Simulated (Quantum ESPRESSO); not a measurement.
# GaP (F-43m): mode Grüneisen parameters from a pressure series

How do the zone-centre modes of GaP (F-43m) shift under hydrostatic pressure?

Main program and level: Quantum ESPRESSO 7.5; DFT LDA, scalar-relativistic, plane waves, PseudoDojo norm-conserving pseudopotentials.

### 1. Set-up

The structure is cubic, space group F-43m (No. 216). Conventional cell: a = 5.387 Å, b = 5.387 Å, c = 5.387 Å, α = 90.00°, β = 90.00°, γ = 90.00°. Nearest to Ga lie 4 P at 2.33 Å. Nearest to P lie 4 Ga at 2.33 Å. Farther neighbours are not listed.

Coordinates:

```cif
data_structure
_symmetry_space_group_name_H-M 'F-43m'
_symmetry_Int_Tables_number 216
_cell_length_a 5.3873
_cell_length_b 5.3873
_cell_length_c 5.3873
_cell_angle_alpha 90.000
_cell_angle_beta 90.000
_cell_angle_gamma 90.000
_cell_volume 156.36
loop_
_atom_site_label
_atom_site_type_symbol
_atom_site_symmetry_multiplicity
_atom_site_Wyckoff_symbol
_atom_site_fract_x
_atom_site_fract_y
_atom_site_fract_z
_atom_site_occupancy
Ga1 Ga 4 a 0.00000 0.00000 0.00000 1
P1 P 4 d 0.25000 0.25000 0.75000 1
```

This is the cell after its relaxation at this level of theory, not the database cell from which that began.

### 2. Runs at several pressures

At each target pressure cell and atoms are relaxed, then the response at Γ is solved (no LO-TO term, no sum rule). Modes are followed by their symmetry labels, the optical ones numbered from below. Cutoff 88 Ry, k mesh 8×8×8. The relaxations use a cutoff a fifth higher.

From the response at 20 GPa:

Output:

```text
[banners, grids, parts of the stress and lines that vanish by symmetry left out]
Program PHONON v.7.5
     Reading xml data from directory:

[...]
Exchange-correlation= PW
                           (   1   4   0   0   0   0   0)
[...]
kinetic-energy cut-off    =      88.0000  Ry
     charge density cut-off    =     352.0000  Ry
     convergence threshold     =      1.0E-18
[...]
Exchange-correlation= PW
                           (   1   4   0   0   0   0   0)
[...]
q = (   0.0000000   0.0000000   0.0000000 )
     25 Sym.Ops. (with q -> -q+G )
     G cutoff =  832.0662  (  25125 G-vectors)     FFT grid: ( 45, 45, 45)
     number of k points=    29
[...]
Mode symmetry, T_d (-43m)  point group:
[...]
Dielectric constant
[...]
End of electric fields calculation
          Dielectric constant in cartesian axis
          (      10.630927989       0.000000000      -0.000000000 )
          (       0.000000000      10.630927989       0.000000000 )
          (       0.000000000       0.000000000      10.630927989 )
          Effective charges (d Force / dE) in cartesian axis without acoustic sum rule applied (asr)
           atom    1  Ga    Mean Z*:        1.77422
      Ex  (        1.77422        0.00000       -0.00000 )
      Ey  (        0.00000        1.77422       -0.00000 )
      Ez  (       -0.00000       -0.00000        1.77422 )
           atom    2  P     Mean Z*:       -1.88450
      Ex  (       -1.88450        0.00000       -0.00000 )
      Ey  (        0.00000       -1.88450        0.00000 )
      Ez  (       -0.00000        0.00000       -1.88450 )
          Effective charges Sum: Mean:       -0.11027
[...]
Effective charges (d Force / dE) in cartesian axis with asr applied:
           atom    1  Ga    Mean Z*:        1.82936
[...]
atom    2  P     Mean Z*:       -1.82936
[...]
Representation #   1 modes #   1   2   3
[...]
End of self-consistent calculation
     Convergence has been achieved
     Representation #   2 modes #   4   5   6
[...]
End of self-consistent calculation
     Convergence has been achieved
[...]
Dielectric constant in cartesian axis
          (      10.630927989       0.000000000      -0.000000000 )
          (       0.000000000      10.630927989       0.000000000 )
          (       0.000000000       0.000000000      10.630927989 )
          Effective charges (d Force / dE) in cartesian axis without acoustic sum rule applied (asr)
           atom    1  Ga    Mean Z*:        1.77422
      Ex  (        1.77422        0.00000       -0.00000 )
      Ey  (        0.00000        1.77422       -0.00000 )
      Ez  (       -0.00000       -0.00000        1.77422 )
           atom    2  P     Mean Z*:       -1.88450
      Ex  (       -1.88450        0.00000       -0.00000 )
      Ey  (        0.00000       -1.88450        0.00000 )
      Ez  (       -0.00000        0.00000       -1.88450 )
          Effective charges Sum: Mean:       -0.11027
[...]
Effective charges (d Force / dE) in cartesian axis with asr applied:
           atom    1  Ga    Mean Z*:        1.82936
[...]
atom    2  P     Mean Z*:       -1.82936
[...]
q = (    0.000000000   0.000000000   0.000000000 )
[...]
freq (    1) =       0.104722 [THz] =       3.493137 [cm-1]
     freq (    2) =       0.104722 [THz] =       3.493137 [cm-1]
     freq (    3) =       0.104722 [THz] =       3.493137 [cm-1]
     freq (    4) =      13.221769 [THz] =     441.030735 [cm-1]
     freq (    5) =      13.221769 [THz] =     441.030735 [cm-1]
     freq (    6) =      13.221769 [THz] =     441.030735 [cm-1]
[...]
Mode symmetry, T_d (-43m)  point group:
     freq (   1-   3) =          3.5  [cm-1]   --> T_2  G_15 P_4   I+R
     freq (   4-   6) =        441.0  [cm-1]   --> T_2  G_15 P_4   I+R

   JOB DONE.
```

The run near 12.0 GPa is held back.

```csv
pressure (GPa),volume (Å³/atom),T2 (cm⁻¹)
-4.00,20.539,343.68
0.00,19.545,365.28
4.00,18.767,383.72
8.00,18.128,400.04
12.00,17.586,?
16.00,17.115,428.41
20.01,16.698,441.03
```

### 3. The fit

With u = ln(V/V₀), counted from the first relaxed cell, a cubic through P(u) has the slope −B at u = 0, which gives B = 90 GPa. Polynomials ln ω = ln ω₀ − γ u + c u² + d u³ through the other rows give γ, and the pressure coefficient is dω/dP = γ ω₀ / B. The held-back run has u = -0.1056.

```
mode  ω₀ (cm⁻¹)      γ      c     d  dω/dP (cm⁻¹/GPa)  secant from -4 to 4 GPa  predicted at 12.0 GPa
  T2      365.3  1.220  -0.16  -0.1              4.95                     5.00                  414.8
```

### 4. The run that was held back

Output:

```text
[banners, grids, parts of the stress and lines that vanish by symmetry left out]
[banner, memory and clock lines left out]
Program PHONON v.7.5

[...]
Exchange-correlation= PW
                           (   1   4   0   0   0   0   0)
[...]
kinetic-energy cut-off    =      88.0000  Ry
     charge density cut-off    =     352.0000  Ry
     convergence threshold     =      1.0E-18
[...]
Exchange-correlation= PW
                           (   1   4   0   0   0   0   0)
[...]
q = (   0.0000000   0.0000000   0.0000000 )
     25 Sym.Ops. (with q -> -q+G )
     G cutoff =  861.2900  (  26469 G-vectors)     FFT grid: ( 45, 45, 45)
     number of k points=    29
[...]
Mode symmetry, T_d (-43m)  point group:
[...]
Dielectric constant
[...]
End of electric fields calculation
          Dielectric constant in cartesian axis
          (      10.791851786       0.000000000       0.000000000 )
          (      -0.000000000      10.791851786      -0.000000000 )
          (       0.000000000      -0.000000000      10.791851786 )
          Effective charges (d Force / dE) in cartesian axis without acoustic sum rule applied (asr)
           atom    1  Ga    Mean Z*:        1.86242
      Ex  (        1.86242       -0.00000       -0.00000 )
      Ey  (       -0.00000        1.86242        0.00000 )
      Ez  (       -0.00000       -0.00000        1.86242 )
           atom    2  P     Mean Z*:       -1.97281
      Ex  (       -1.97281       -0.00000       -0.00000 )
      Ey  (        0.00000       -1.97281        0.00000 )
      Ez  (       -0.00000       -0.00000       -1.97281 )
[...]
Representation #   1 modes #   1   2   3
[...]
End of self-consistent calculation
     Convergence has been achieved
     Representation #   2 modes #   4   5   6
[...]
End of self-consistent calculation
     Convergence has been achieved
[...]
Dielectric constant in cartesian axis
          (      10.791851786       0.000000000       0.000000000 )
          (      -0.000000000      10.791851786      -0.000000000 )
          (       0.000000000      -0.000000000      10.791851786 )
          Effective charges (d Force / dE) in cartesian axis without acoustic sum rule applied (asr)
           atom    1  Ga    Mean Z*:        1.86242
      Ex  (        1.86242       -0.00000       -0.00000 )
      Ey  (       -0.00000        1.86242        0.00000 )
      Ez  (       -0.00000       -0.00000        1.86242 )
           atom    2  P     Mean Z*:       -1.97281
      Ex  (       -1.97281       -0.00000       -0.00000 )
      Ey  (        0.00000       -1.97281        0.00000 )
      Ez  (       -0.00000       -0.00000       -1.97281 )
          Effective charges Sum: Mean:       -0.11039
[...]
Effective charges (d Force / dE) in cartesian axis with asr applied:
           atom    1  Ga    Mean Z*:        1.91762
[...]
atom    2  P     Mean Z*:       -1.91762
[...]
q = (    0.000000000   0.000000000   0.000000000 )
[...]
freq (    1) =       0.057145 [THz] =       1.906154 [cm-1]
     freq (    2) =       0.057145 [THz] =       1.906154 [cm-1]
     freq (    3) =       0.057145 [THz] =       1.906154 [cm-1]
     freq (    4) =      12.436191 [THz] =     414.826679 [cm-1]
     freq (    5) =      12.436191 [THz] =     414.826679 [cm-1]
     freq (    6) =      12.436191 [THz] =     414.826679 [cm-1]
[...]
Mode symmetry, T_d (-43m)  point group:
     freq (   1-   3) =          1.9  [cm-1]   --> T_2  G_15 P_4   I+R
     freq (   4-   6) =        414.8  [cm-1]   --> T_2  G_15 P_4   I+R
```

It gives 414.83 (T2) cm⁻¹; the miss is 0.01 cm⁻¹.

### 5. Results

```
pressure coefficient of T2 : 4.95 cm⁻¹/GPa
bulk modulus               : 90.0 GPa
```

What this shows: The T2 mode of GaP (F-43m) shifts by 4.9 cm⁻¹ a GPa at zero pressure. These are harmonic values at zero temperature for the structure held in this symmetry; a run at Γ can't show instabilities elsewhere in the zone, and a change of phase was not looked for.

Wall times in the study that this comes from, which may hold more runs than are used here (LDA, GaP, 2 atoms, k-mesh 8×8×8, cutoff 88 Ry), all on 4 MPI ranks of Intel Xeon Platinum 8488C (Sapphire Rapids), shared host:

| program | run | runs | wall time |
| --- | --- | --- | --- |
| Quantum ESPRESSO's pw.x | SCF | 7 | 6.2 to 7.5 s each |
| Quantum ESPRESSO's ph.x | phonons by linear response | 7 | 2.2 to 2.7 min each |

Each time is that of one step. Some steps read the files of earlier runs, which need not all be listed here.

[Host names and launcher messages were left out of these logs when they were recorded.]

[Logs are printed without paths, hosts, clocks, repeated set-up lines and the standing remarks that a program may print on its own settings, such as how far it seeks lower states.]

[Hosts, paths, dates, database ids (printed as entryN), source tags and the programs' standing remarks are cut or masked in the printed files.]
